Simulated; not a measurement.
# Calculated records

### Cubic perovskite-type KMgH3, displaced supercell (135 atoms): support functions against a reference

The cell holds 135 atoms: 27 K, 27 Mg and 81 H. Its edges and angles: a = 12.075 Å, b = 12.075 Å, c = 12.437 Å, α = 90.0°, β = 90.0°, γ = 90.0°. It derives from KMgH3 (cubic perovskite-type), repeated 3×3×3. cubic perovskite-type KMgH3 (cell 4.025, 4.025, 4.025, 90, 90, 90), 3 x 3 x 3 conventional cells, uniaxial (z) strain +3 %; every coordinate displaced by a Gaussian of 0.02 A.

| Quantity | Value |
| --- | --- |
| method | Kohn-Sham DFT, PBE, PAW (set soft_2), plane waves (and 2 further levels or steps) |
| program | unnamed code |
| settings of one run | cutoff 420 eV, 1×1×1 k-mesh, fixed occupations |
| cost | 6 runs, 2.9 min in all on 4 threads of Intel Xeon 6975P-C (Granite Rapids), shared host (the runs of this entry) |
| notes | One k-point samples the zone, so gaps and level spacings can miss the band edges. |
| free energy per atom | -702.0971 eV/atom |
| density | 1.642 g/cm³ |
| pressure | -0.9431 GPa |
| r.m.s. force component | 0.07824 eV/Å |
| spacing of highest filled and lowest empty level | 3.527 eV |
| wall time of the 5 DFT runs | 2.9 min |

Against plane waves at 420 eV, the forces differ by 0.26 meV/Å (0.33 %) with support functions medium. At 135 atoms the fastest of the runs at a preset level, support functions medium, takes roughly 3.3 times the time of plane waves (whose run also made extra analyses, so the like-for-like ratio is larger), in 10 SCF cycles against 6.

[Hosts, paths, dates, database ids (printed as entryN), source tags and the programs' standing remarks are cut or masked in the printed files.]
